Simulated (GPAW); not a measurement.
P on a C site in C, P K edge of atom 1, with 3 C at 1.68 Å (pyramidal; the defect atom itself). Method: GPAW, LDA, excited-electron core hole (neutral cell), 28-atom cell with 6.5 Å between holes, 5×5×5 k points, dipole transitions, Gaussian full width 0.9 eV up to 4 eV, rising linearly to 3.5 eV at 25 eV.

```xyz
28
Lattice="6.1401 2.1270 0.0000 -4.9121 4.2540 0.0000 3.6841 -0.7090 6.6940" Properties=species:S:1:pos:R:3 pbc="T T T"
P     6.1402    2.1270    0.9930
C     7.3685    2.8356    5.0306
C    -1.2699    2.1549    1.7186
C     1.2383    2.1565    1.7568
C     0.0044    2.8338    5.0090
C     3.6838    0.7139    5.0090
C     2.4561    2.8360    5.0351
C    -2.4110    4.2763    1.7186
C    -0.0032    4.2038    1.7186
C     3.6534    2.1211    1.7568
C     2.4765    4.2304    1.7568
C     6.1396    0.7090    5.0306
C     4.9124    2.8365    5.0306
C     3.6800    4.9603    5.0090
C     2.4561    2.8360    1.8426
C     3.6837    3.5440    5.0270
C     1.2347    4.8239    1.6260
C    -2.4669    2.8632    1.7359
C     7.3669    1.4171    5.0273
C     6.1416    3.5443    5.0273
C    -1.2280    3.5450    5.0051
C     4.7884    2.8999    1.6260
C     1.3452    0.7843    1.6260
C    -0.0180    2.8130    1.7359
C    -1.1991    4.9589    1.7359
C     2.4554    1.4188    5.0270
C     1.2291    3.5452    5.0270
C     4.9120    1.4196    5.0273
```

Energy from the lowest empty level; a common scale on which the isotropic spectrum has a mean of 1 over the first 20 eV.

| E (eV) | curve 1 | curve 2 |
| --- | --- | --- |
| -2.00 | 0.00 | 0.00 |
| -1.25 | 0.00 | 0.00 |
| -0.50 | 0.03 | 0.01 |
| 0.25 | 0.19 | 0.15 |
| 1.00 | 0.22 | 0.40 |
| 1.75 | 0.25 | 0.80 |
| 2.50 | 0.22 | 0.98 |
| 3.25 | 0.14 | 1.85 |
| 4.00 | 0.21 | 3.88 |
| 4.75 | 0.42 | 1.34 |
| 5.50 | 1.74 | 0.35 |
| 6.25 | 2.91 | 0.27 |
| 7.00 | 1.35 | 0.32 |
| 7.75 | 0.73 | 0.53 |
| 8.50 | 0.74 | 0.61 |
| 9.25 | 0.77 | 0.61 |
| 10.00 | 0.76 | 0.69 |
| 10.75 | 0.81 | 0.85 |
| 11.50 | 0.94 | 1.18 |
| 12.25 | 0.95 | 1.53 |
| 13.00 | 0.80 | 1.71 |
| 13.75 | 0.69 | 1.73 |
| 14.50 | 0.73 | 1.62 |
| 15.25 | 0.83 | 1.44 |
| 16.00 | 0.90 | 1.27 |
| 16.75 | 0.89 | 1.17 |
| 17.50 | 0.87 | 1.11 |
| 18.25 | 0.84 | 1.08 |
| 19.00 | 0.81 | 1.01 |
| 19.75 | 0.77 | 0.93 |
| 20.50 | 0.73 | 0.89 |
| 21.25 | 0.68 | 0.90 |
| 22.00 | 0.63 | 0.96 |

The database entry behind the starting cell is an old determination (1942), so it need not match the best structure at ambient conditions.

**Question.** The curves are for the electric vector along different Cartesian axes of the cell as given, for this one atom. Which is which?

Curve 1: along z, main maxima 1.5 eV (0.26), 6.1 eV (2.97), 11.9 eV (0.97) and 16.3 eV (0.90). Curve 2: along x (the other in-plane axis gives the same curve within 3 %), main maxima 3.9 eV (3.97) and 13.5 eV (1.74). A K edge sees empty p states on the absorber. Each direction probes the empty orbitals that point along it. The hole lies in one spin channel, while the script sums the empty states of both and takes the lower zero; where the two channels are split, this blurs and shifts the curve. The cell shows no gap over 0.35 eV; the host's own band filling, the defect's levels or the functional may be the cause.

Run times and hardware (GPAW, LDA, spin-polarised, PC27, 28 atoms, cutoff 400 eV), all on 4 MPI ranks of Arm Neoverse V2, shared host:

| run | k-mesh | spectrum's k-mesh | empty bands | core hole | wall time |
| --- | --- | --- | --- | --- | --- |
| SCF | 3×3×3 | – | – | – | 1.7 min |
| core-level spectrum | 4×4×4 | 5×5×5 | 116 | XCH | 16 min |

[Banner, clock and machine lines of the logs are left out without a mark of their own.]

[Logs are printed without paths, hosts, clocks, repeated set-up lines and the standing remarks that a program may print on its own settings, such as how far it seeks lower states.]

[Hosts, paths, dates, database ids (printed as entryN), source tags and the programs' standing remarks are cut or masked in the printed files.]

[Lists of maxima count a maximum above −3 eV only where it reaches 4 % of the highest in the window and stands out from its surroundings by 2 % of it (1.5 % where it reaches 55 %); shoulders and weaker maxima are passed over, and of the rest the first, up to two pre-edge ones and the few strongest are named.]
